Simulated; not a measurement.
## Collinear magnetic orders of GdCu2

Wanted: the moments of GdCu2 and the energy of each order that was tried.

Main program and level: unnamed code; PBEsol with U = 7.8 eV on Gd f; plane-wave spin-polarised DFT, collinear, default PAW files, self-consistent single point.

### Step 1. Set-up

The structure is orthorhombic, space group Imma (No. 74). The conventional cell has a = 4.303 Å, b = 6.882 Å, c = 7.273 Å, α = 90.00°, β = 90.00°, γ = 90.00°. Nearest to Gd lie 12 Cu at 2.96 to 3.13 Å. Nearest to Cu lie 4 Cu at 2.48 to 2.70 Å and 6 Gd at 2.96 to 3.13 Å. Farther neighbours are not listed.

### Step 2. Start 1: ferro ++

The first start has every moment pointing the same way.

input.yaml

```yaml
crystal:
  lattice:
    - [-2.151724835, 3.4411569652, 3.6366622102]
    - [2.151724835, -3.4411569652, 3.6366622102]
    - [2.151724835, 3.4411569652, -3.6366622102]
  atoms:
    - { symbol: Gd, position: [0.7066358, 0.9566358, 0.75], spin: 7.0 }
    - { symbol: Gd, position: [0.2933642, 0.0433642, 0.25], spin: 7.0 }
    - { symbol: Cu, position: [0.88900312, 0.33500907, 0.55399405] }
    - { symbol: Cu, position: [0.11099688, 0.66499093, 0.44600595] }
    - { symbol: Cu, position: [0.71898498, 0.66499093, 0.05399405] }
    - { symbol: Cu, position: [0.28101502, 0.33500907, 0.94600595] }
magnetization:
  spin_polarized: true
kpoints:
  mp_grid: { grid: [10, 10, 10] }
hamiltonian:
  xc: pbesol
  hubbard:
    sites: [{ species: Gd, l: f, u_eff: 7.8 }]
    projectors: ortho-atomic
scf:
  occupations: { method: fermi_dirac, width: 0.1 }
  lower_state_search: "off"
checkpoint:
  write: ground.run
  compress: false
  write_wavefunctions: false
  write_every: 100000
```

Command:

```bash
$ dft run input.yaml --threads 4 --pin off --max-ram 8192MiB --backend cpu --events-out ev --progress --plain --runs-dir out
```

Numbers of over 12 decimals in the logs are rounded to 6 here.

The program printed:

```text
Engine: dft, aarch64-unknown-linux-gnu
Pseudopotentials: kind: paw
Pseudopotential: Gd, paw, valence charge 18, recommended cutoff 420 eV (normal), Gd.paw
Pseudopotential: Cu, paw, valence charge 19, recommended cutoff 420 eV (normal), Cu.paw
Functional definition: PBEsol
  exchange = pbesol_x
  correlation = pbesol_c
Crystal: 6 atoms, lattice volume = 107.710 Å³
Basis set: ecut = 420 eV, 2117 PW (Γ)
Bands: 76, of which v1, the nominal top of the filled ones, is band 56 counted from 1 (55 counted from 0)
Symmetry: 8 space group operations
Space group: Imma (ITA 74), of the structure as read, at distance tolerance 4.8e-5 Å
Magnetic group: BNS 74.554 (UNI 652), of the structure as read, at distance tolerance 4.8e-5 Å
k-points: 171 of 1000
Non-local potential: Gd, projectors of the file, l = 0: 3, l = 1: 2, l = 2: 2, l = 3: 3
Non-local potential: Cu, projectors of the file, l = 0: 3, l = 1: 2, l = 2: 3, l = 3: 1
PAW form: soft (Blöchl's): semilocal exchange-correlation on the pseudo side does not see the compensation charge
PAW frozen core: Gd, regenerated for the run's functional, and the local potential with it (the file was generated under x = pbe(κ = 0.804, μ = 0.219515), c = pbe(β = 0.066725))
PAW frozen core: Cu, regenerated for the run's functional, and the local potential with it (the file was generated under x = pbe(κ = 0.804, μ = 0.219515), c = pbe(β = 0.066725))
PAW one-centre angular grid: Gd, 590 points (default); XC on 64 Gauss nodes
PAW one-centre angular grid: Cu, 590 points (default); XC on 64 Gauss nodes
Initial density: superposition of atomic densities (chi_scale 0.1, normalization cell, long waves kept (reshape's long-wave potential 0.00 eV rms))
Starting moments: Σ|m| = 14 μB on 2 of 6 sites
Initial wavefunctions: pseudopotential atomic-orbital guess
Functional: x = pbesol(κ = 0.804, μ = 0.123457), c = pbesol(β = 0.046)
SCF iter   1: F=—  HF=-44832.776598 eV  |F-HF|=—  |Δ(HF+E_count)|=         —  Δρ=3.90e-1 (↑3.85e-1 ↓3.90e-1)  dr2=3.78e2  dr2_m=4.12e1  M=15.446 μB ∫|m|=16.005 μB  β_m=1.00  ethr=3.10e-3  ⟨swp⟩=5.6  Hψ=78951  notcnv=0  defer=119
preconditioner: auto → Kerker (q_TF=auto, 2.746 Å⁻¹)  [metal: Δε(μ)=0.001 eV  Ē_g=9.219 eV  σ=0.100 eV  W_gap=0.00  n_scr=36 (ndim 8)  ℏωp=31.2 eV  f_vac=0.000  D(μ)=14.24/eV (n_scr^D=222)]
spin=Collinear: Kerker preconditioning applied to the charge; magnetization (m = ρ↑ − ρ↓) channel mixes plain (no charge-response kernel on spin).
SCF iter   2: F=—  HF=-44815.257754 eV  |F-HF|=—  |Δ(HF+E_count)|=    1.75e1  Δρ=1.34e-1 (↑1.34e-1 ↓1.31e-1)  dr2=3.68e1  dr2_m=4.02e-1  M=14.869 μB ∫|m|=14.875 μB  β_m=1.00  ethr=3.10e-3  ⟨swp⟩=4.0  Hψ=78525  notcnv=0  defer=433
SCF iter   3: F=—  HF=-44805.345088 eV  |F-HF|=—  |Δ(HF+E_count)|=    9.91e0  Δρ=2.52e-2 (↑2.11e-2 ↓2.52e-2)  dr2=1.03e0  dr2_m=7.79e-3  M=14.892 μB ∫|m|=15.019 μB  β_m=1.00  ethr=3.10e-3  ⟨swp⟩=3.1  Hψ=66959  notcnv=0  defer=1910
SCF iter   4: F=—  HF=-44808.697976 eV  |F-HF|=—  |Δ(HF+E_count)|=    3.35e0  Δρ=2.50e-2 (↑2.50e-2 ↓2.28e-2)  dr2=2.14e0  dr2_m=1.58e-3  M=14.866 μB ∫|m|=15.073 μB  β_m=1.00  ethr=9.20e-4  ⟨swp⟩=3.2  Hψ=58426  notcnv=0  defer=1757
SCF iter   5: F=—  HF=-44810.656082 eV  |F-HF|=—  |Δ(HF+E_count)|=    1.96e0  Δρ=2.89e-2 (↑2.89e-2 ↓2.58e-2)  dr2=2.16e0  dr2_m=3.08e-3  M=14.859 μB ∫|m|=14.954 μB  β_m=0.30  ethr=9.20e-4  ⟨swp⟩=2.2  Hψ=48488  notcnv=0  defer=1841
SCF iter   6: F=—  HF=-44811.281197 eV  |F-HF|=—  |Δ(HF+E_count)|=   6.25e-1  Δρ=1.42e-2 (↑1.42e-2 ↓1.26e-2)  dr2=5.64e-1  dr2_m=2.03e-3  M=14.846 μB ∫|m|=14.960 μB  β_m=0.30  ethr=9.20e-4  ⟨swp⟩=2.5  Hψ=36166  notcnv=0  defer=1926
SCF iter   7: F=—  HF=-44811.608709 eV  |F-HF|=—  |Δ(HF+E_count)|=   3.28e-1  Δρ=5.56e-3 (↑5.56e-3 ↓4.41e-3)  dr2=9.58e-2  dr2_m=2.65e-3  M=14.847 μB ∫|m|=14.966 μB  β_m=0.30  ethr=5.04e-4  ⟨swp⟩=2.8  Hψ=30672  notcnv=0  defer=1926
SCF iter   8: F=—  HF=-44811.798376 eV  |F-HF|=—  |Δ(HF+E_count)|=   1.90e-1  Δρ=3.26e-3 (↑3.26e-3 ↓2.69e-3)  dr2=3.41e-2  dr2_m=1.87e-3  M=14.846 μB ∫|m|=14.966 μB  β_m=0.30  ethr=8.55e-5  ⟨swp⟩=1.5  Hψ=32898  notcnv=0  defer=1926
Mixer restart at iter 8: flushing history
spin-set hold released at iteration 8 (site moments contracting): the magnetisation degrees of freedom join the quasi-Newton model from the next iteration; the mixer history was flushed
SCF iter   9: F=—  HF=-44811.897781 eV  |F-HF|=—  |Δ(HF+E_count)|=   9.94e-2  Δρ=2.09e-3 (↑1.65e-3 ↓2.09e-3)  dr2=3.16e-3  dr2_m=1.20e-3  M=14.844 μB ∫|m|=14.972 μB  β_m=0.62  ethr=3.04e-5  ⟨swp⟩=2.4  Hψ=39199  notcnv=0  defer=1920
SCF iter  10: F=—  HF=-44812.067243 eV  |F-HF|=—  |Δ(HF+E_count)|=   1.69e-1  Δρ=1.00e-2 (↑1.00e-2 ↓9.36e-3)  dr2=2.47e-1  dr2_m=4.95e-4  M=14.840 μB ∫|m|=14.952 μB  β_m=0.62  ethr=2.82e-6  ⟨swp⟩=3.2  Hψ=62016  notcnv=0  defer=1979
SCF iter  11: F=—  HF=-44812.007998 eV  |F-HF|=—  |Δ(HF+E_count)|=   5.92e-2  Δρ=1.61e-3 (↑1.61e-3 ↓1.52e-3)  dr2=6.49e-3  dr2_m=1.23e-4  M=14.837 μB ∫|m|=14.968 μB  β_m=0.67  ethr=2.82e-6  ⟨swp⟩=3.6  Hψ=57113  notcnv=0  defer=1984
SCF iter  12: F=—  HF=-44812.007132 eV  |F-HF|=—  |Δ(HF+E_count)|=   8.66e-4  Δρ=3.98e-4 (↑3.80e-4 ↓3.98e-4)  dr2=4.79e-4  dr2_m=2.47e-6  M=14.839 μB ∫|m|=14.968 μB  β_m=0.62  ethr=2.82e-6  ⟨swp⟩=2.2  Hψ=41702  notcnv=0  defer=1958
SCF iter  13: F=—  HF=-44812.007017 eV  |F-HF|=—  |Δ(HF+E_count)|=   1.16e-4  Δρ=8.51e-5 (↑8.51e-5 ↓7.70e-5)  dr2=1.24e-5  dr2_m=3.90e-7  M=14.839 μB ∫|m|=14.967 μB  β_m=0.81  ethr=4.28e-7  ⟨swp⟩=2.0  Hψ=35925  notcnv=0  defer=1958
SCF iter  14: F=—  HF=-44812.007038 eV  |F-HF|=—  |Δ(HF+E_count)|=   2.13e-5  Δρ=8.94e-5 (↑8.94e-5 ↓8.05e-5)  dr2=1.96e-5  dr2_m=8.35e-8  M=14.839 μB ∫|m|=14.967 μB  β_m=0.91  ethr=1.11e-8  ⟨swp⟩=2.3  Hψ=41624  notcnv=0  defer=1958
SCF iter  15: F=—  HF=-44812.007038 eV  |F-HF|=—  |Δ(HF+E_count)|=   3.23e-8  Δρ=8.05e-6 (↑6.75e-6 ↓8.05e-6)  dr2=2.83e-7  dr2_m=1.33e-8  M=14.840 μB ∫|m|=14.968 μB  β_m=0.95  ethr=1.11e-8  ⟨swp⟩=2.0  Hψ=32665  notcnv=0  defer=1958
SCF iter  16: F=-44812.007038 eV  HF=-44812.007038 eV  |F-HF|=2.09e-8  |Δ(HF+E_count)|=   3.71e-8  Δρ=2.77e-6 (↑2.77e-6 ↓2.65e-6)  dr2=4.02e-8  dr2_m=4.05e-10  M=14.840 μB ∫|m|=14.968 μB  ethr=8.93e-11  ⟨swp⟩=3.5  Hψ=63248  notcnv=0
SCF 1 converged in 16 iterations: F = -44812.007038 eV  dr2 = 4.02e-8
  greatest PAW one-centre occupation: 1.000 electrons in one spin orbital (limit 2), on the Cu atom at site 5 (counted from 0), in its partial waves of l = 0
SCF converged after 16 iterations
Magnetization: 14.8398 μB (63.4199 up, 48.5801 down)
Absolute magnetization: 14.9713 μB (∫|ρ↑−ρ↓|, with the PAW one-centre terms)
Spin contamination: 0.0418 ħ² per cell (⟨S²⟩ above its minimum at these occupations)
Per-site moments (μB) at R_I (Å): [(7.130056, 1.219926), (7.130056, 1.219926), (-0.00465411, 1.023723), (-0.00465411, 1.023723), (-0.00465411, 1.023723), (-0.00465411, 1.023723)]
Free energy (F): -44812.007038 eV
Harris-Foulkes:  -44812.007038 eV  (|F-HF|=2.09e-8)
Internal energy: -44811.877618 eV  (E = F + TS)
E sigma→0 (E₀):  -44811.942328 eV
Entropy (-TS):   -0.129420 eV (-21.570 meV/atom)
Fermi energy:    14.903856 eV
--- Per-component energies (eV) ---
  E_band       = -1623.573067
  E_kinetic    = 2013.680469
  E_local      = -22549.101791  (includes V_loc(G=0)·N_el)
  E_nonlocal   = 2130.717224
  E_hartree    = 9898.460702
  E_xc         = -822.024390
  E_vxc        = -969.667798  (∫ρ·V_xc dr)
  E_hubbard    = 0.175586  (on-site DFT+U / exact-exchange correction)
  E_vhub       = -54.331053  (the Hubbard potential's part of the band-sum identity)
  E_paw        = -19187.826610  (= ΣΔE_a)
  E_vpaw       = -1991.814241  (= ΣTr[D̂ρ^β])
  E_aug_tail   = 0.001099  (compensation charges beyond the density's cutoff)
  E_ewald      = -16298.107058
  E_core_change = 2.147150  (= ΣΔE_core)
  E_smearing   = -0.129420  (= −TS)
  E_closure    = 0.000000  (closes the sum)
  Σ components = -44812.007038   (vs F -44812.007038, Δ=0.00e0)
Occupation matrices written to <dir>
```

Elapsed: 90 s, on 4 threads of Arm Neoverse V1, shared host; peak memory 2.3 GiB.

The column dr2 measures how far the density is from self-consistency, as an energy; F and HF (Harris–Foulkes) agree once it is small.

Site moment by atom:

| atom | site moment (μB) |
| --- | --- |
| Gd1 | 7.13 |
| Gd2 | 7.13 |
| Cu3 | 0.00 |
| Cu4 | 0.00 |
| Cu5 | 0.00 |
| Cu6 | 0.00 |

The run ends ferromagnetic, with moments up to 7.13 μB.

### Step 3. Run 2 (antiferro +−)

Now an order with opposed moments, at the same cutoff and smearing.

input.yaml: that of step 2 with these lines changed.

```diff
@@ -7,3 +7,3 @@
     - { symbol: Gd, position: [0.7066358, 0.9566358, 0.75], spin: 7.0 }
-    - { symbol: Gd, position: [0.2933642, 0.0433642, 0.25], spin: 7.0 }
+    - { symbol: Gd, position: [0.2933642, 0.0433642, 0.25], spin: -7.0 }
     - { symbol: Cu, position: [0.88900312, 0.33500907, 0.55399405] }
```

The program printed:

```text
[...]
Crystal: 6 atoms, lattice volume = 107.710 Å³
Basis set: ecut = 420 eV, 2117 PW (Γ)
Bands: 76, of which v1, the nominal top of the filled ones, is band 56 counted from 1 (55 counted from 0)
Symmetry: 4 space group operations
[...]
k-points: 171 of 1000 (time reversal used)
[...]
Starting moments: Σ|m| = 14 μB on 2 of 6 sites
Starting magnetic order: antiferromagnet; an inversion exchanges its spin sublattices: spin-degenerate at every k-point
[...]
SCF iter   1: F=—  HF=-44833.233604 eV  |F-HF|=—  |Δ(HF+E_count)|=         —  Δρ=3.90e-1 (↑3.90e-1 ↓3.90e-1)  dr2=3.86e2  dr2_m=4.10e1  M=0.000 μB ∫|m|=16.021 μB  β_m=1.00  ethr=3.10e-3  ⟨swp⟩=5.5  Hψ=81535  notcnv=0  defer=206
[...]
SCF iter  18: F=-44811.990213 eV  HF=-44811.990213 eV  |F-HF|=1.54e-8  |Δ(HF+E_count)|=   2.00e-8  Δρ=2.20e-6 (↑2.08e-6 ↓2.20e-6)  dr2=1.41e-8  dr2_m=2.02e-10  M=0.000 μB ∫|m|=14.659 μB  ethr=8.93e-11  ⟨swp⟩=2.7  Hψ=49817  notcnv=0
SCF 1 converged in 18 iterations: F = -44811.990213 eV  dr2 = 1.41e-8
[...]
SCF converged after 18 iterations
Magnetization: 0.0000 μB (56.0000 up, 56.0000 down)
Absolute magnetization: 14.6704 μB (∫|ρ↑−ρ↓|, with the PAW one-centre terms)
[...]
Per-site moments (μB) at R_I (Å): [(7.099801, 1.219926), (-7.099801, 1.219926), (7.018555345268442e-5, 1.023723), (-7.003067958516442e-5, 1.023723), (-7.003067958522203e-5, 1.023723), (7.018555345282653e-5, 1.023723)]
Free energy (F): -44811.990213 eV
[...]
Internal energy: -44811.865751 eV  (E = F + TS)
E sigma→0 (E₀):  -44811.927982 eV
Entropy (-TS):   -0.124462 eV (-20.744 meV/atom)
Fermi energy:    14.895371 eV
[...]
Occupation matrices written to <dir>
```

Elapsed: 3.2 min, on 4 threads; peak memory 2.3 GiB; 12 min of CPU time.

Site moment by atom:

| atom | site moment (μB) |
| --- | --- |
| Gd1 | 7.10 |
| Gd2 | -7.10 |
| Cu3 | 0.00 |
| Cu4 | 0.00 |
| Cu5 | 0.00 |
| Cu6 | 0.00 |

The run ends antiferromagnetic, with moments up to 7.10 μB, 2.80 meV an atom above the first run in free energy.

### Step 4. Order 3, typed as antiferro q=(0,1/2,0) +−−+

Wavevectors q are in fractions of the reciprocal vectors of the first cell as typed.

This order needs a doubled cell of 12 atoms.

input.yaml, the sections that differ from step 3:

```yaml
crystal:
  lattice:
    - [-2.151724835, 3.4411569652, 3.6366622102]
    - [4.30344967, -6.8823139304, 7.2733244204]
    - [2.151724835, 3.4411569652, -3.6366622102]
  atoms:
    - { symbol: Gd, position: [0.7066358, 0.4783179, 0.75], spin: 7.0 }
    - { symbol: Gd, position: [0.7066358, 0.9783179, 0.75], spin: -7.0 }
    - { symbol: Gd, position: [0.2933642, 0.0216821, 0.25], spin: -7.0 }
    - { symbol: Gd, position: [0.2933642, 0.5216821, 0.25], spin: 7.0 }
    - { symbol: Cu, position: [0.88900312, 0.167504535, 0.55399405] }
    - { symbol: Cu, position: [0.88900312, 0.667504535, 0.55399405] }
    - { symbol: Cu, position: [0.11099688, 0.332495465, 0.44600595] }
    - { symbol: Cu, position: [0.11099688, 0.832495465, 0.44600595] }
    - { symbol: Cu, position: [0.71898498, 0.332495465, 0.05399405] }
    - { symbol: Cu, position: [0.71898498, 0.832495465, 0.05399405] }
    - { symbol: Cu, position: [0.28101502, 0.167504535, 0.94600595] }
    - { symbol: Cu, position: [0.28101502, 0.667504535, 0.94600595] }
kpoints:
  mp_grid: { grid: [10, 5, 10] }
# magnetization, hamiltonian, scf, checkpoint: as in step 3
```

The program printed:

```text
Engine: dft, aarch64-unknown-linux-gnu
Pseudopotentials: kind: paw
Pseudopotential: Gd, paw, valence charge 18, recommended cutoff 420 eV (normal), Gd.paw
Pseudopotential: Cu, paw, valence charge 19, recommended cutoff 420 eV (normal), Cu.paw
Functional definition: PBEsol
  exchange = pbesol_x
  correlation = pbesol_c
Crystal: 12 atoms, lattice volume = 215.419 Å³
Basis set: ecut = 420 eV, 4221 PW (Γ)
Bands: 152, of which v1, the nominal top of the filled ones, is band 112 counted from 1 (111 counted from 0)
Symmetry: 4 space group operations
[...]
SCF iter  17: F=—  HF=-89623.990461 eV  |F-HF|=—  |Δ(HF+E_count)|=   2.27e-5  Δρ=1.04e-5 (↑1.04e-5 ↓9.73e-6)  dr2=5.79e-7  dr2_m=4.85e-9  M=0.000 μB ∫|m|=29.429 μB  β_m=0.72  ethr=1.77e-8  ⟨swp⟩=2.8  Hψ=74685  notcnv=0  defer=7031
SCF iter  18: F=—  HF=-89623.990461 eV  |F-HF|=—  |Δ(HF+E_count)|=   1.16e-7  Δρ=1.40e-5 (↑1.35e-5 ↓1.40e-5)  dr2=1.08e-6  dr2_m=9.81e-9  M=-0.000 μB ∫|m|=29.429 μB  β_m=0.62  ethr=2.59e-10  ⟨swp⟩=2.7  Hψ=69635  notcnv=0  defer=7031
SCF iter  19: F=—  HF=-89623.990461 eV  |F-HF|=—  |Δ(HF+E_count)|=   1.18e-7  Δρ=5.23e-6 (↑5.23e-6 ↓5.01e-6)  dr2=1.58e-7  dr2_m=4.52e-9  M=0.000 μB ∫|m|=29.429 μB  β_m=0.54  ethr=2.59e-10  ⟨swp⟩=2.2  Hψ=57261  notcnv=0  defer=7031
```

Elapsed: 6.5 min, on 4 threads; peak memory 6.7 GiB.

Residual by cycle:

cycle, log10 residual and a bar from the least value:
```
        1        2.9 ##############################
        3        0.3 ######################
        4        0.6 #######################
        6        0.1 #####################
        8       -1.1 ##################
        9       -0.9 ##################
       11       -1.6 ################
       12       -2.3 ##############
       14       -4.4 #######
       16       -3.8 #########
       17       -6.2 ##
       19       -6.8
```

The run was cut off at its time limit.

After 19 cycles the residual stands at 1.6e-7.

### Step 5. Start 4: antiferro q=(0,1/2,0) +−+−

The cell is doubled to 12 atoms to hold this order.

input.yaml: that of step 4 with these lines changed.

```diff
@@ -8,4 +8,4 @@
     - { symbol: Gd, position: [0.7066358, 0.9783179, 0.75], spin: -7.0 }
-    - { symbol: Gd, position: [0.2933642, 0.0216821, 0.25], spin: -7.0 }
-    - { symbol: Gd, position: [0.2933642, 0.5216821, 0.25], spin: 7.0 }
+    - { symbol: Gd, position: [0.2933642, 0.0216821, 0.25], spin: 7.0 }
+    - { symbol: Gd, position: [0.2933642, 0.5216821, 0.25], spin: -7.0 }
     - { symbol: Cu, position: [0.88900312, 0.167504535, 0.55399405] }
```

The program printed:

```text
Engine: dft, aarch64-unknown-linux-gnu
Pseudopotentials: kind: paw
Pseudopotential: Gd, paw, valence charge 18, recommended cutoff 420 eV (normal), Gd.paw
Pseudopotential: Cu, paw, valence charge 19, recommended cutoff 420 eV (normal), Cu.paw
Functional definition: PBEsol
  exchange = pbesol_x
  correlation = pbesol_c
Crystal: 12 atoms, lattice volume = 215.419 Å³
Basis set: ecut = 420 eV, 4221 PW (Γ)
Bands: 152, of which v1, the nominal top of the filled ones, is band 112 counted from 1 (111 counted from 0)
Symmetry: 4 space group operations
[...]
SCF iter  15: F=—  HF=-89623.994830 eV  |F-HF|=—  |Δ(HF+E_count)|=   4.05e-7  Δρ=7.64e-6 (↑7.52e-6 ↓7.64e-6)  dr2=6.13e-7  dr2_m=3.25e-8  M=0.000 μB ∫|m|=29.446 μB  β_m=0.95  ethr=1.16e-8  ⟨swp⟩=2.0  Hψ=51067  notcnv=0  defer=7196
SCF iter  16: F=—  HF=-89623.994830 eV  |F-HF|=—  |Δ(HF+E_count)|=   5.40e-8  Δρ=4.62e-6 (↑4.62e-6 ↓4.28e-6)  dr2=1.45e-7  dr2_m=9.15e-10  M=-0.000 μB ∫|m|=29.446 μB  β_m=0.98  ethr=2.74e-10  ⟨swp⟩=2.0  Hψ=67453  notcnv=0  defer=7196
SCF iter  17: F=—  HF=-89623.994830 eV  |F-HF|=—  |Δ(HF+E_count)|=   1.54e-7  Δρ=1.32e-5 (↑1.30e-5 ↓1.32e-5)  dr2=1.04e-6  dr2_m=1.27e-10  M=0.000 μB ∫|m|=29.446 μB  β_m=0.62  ethr=4.46e-11  ⟨swp⟩=3.6  Hψ=109401  notcnv=0  recentre
```

Wall time 6.5 min (4 threads); peak memory 6.7 GiB.

Residual by cycle:

cycle, log10 residual and a bar from the least value:
```
        1        2.9 ##############################
        2        1.9 ###########################
        4        0.6 #######################
        5        0.7 #######################
        7       -0.7 ###################
        8       -1.1 ##################
       10       -0.3 ####################
       11       -1.9 ###############
       13       -4.6 #######
       14       -4.4 #######
       16       -6.8 
       17       -6.0 ###
```

The run was cut off at its time limit.

After 17 cycles the residual stands at 1.0e-6.

(Continued in part 2 of 2.)

[Logs and program files are shortened in this print: banners, set-up blocks, solver, clock and traceback lines can be left out without a mark of their own.]

[Logs are printed without paths, hosts, clocks, repeated set-up lines and the standing remarks that a program may print on its own settings, such as how far it seeks lower states.]

[Hosts, paths, dates, database ids (printed as entryN), source tags and the programs' standing remarks are cut or masked in the printed files.]

[Where a cell is said to come from a database of computed structures, the database is the Materials Project.]
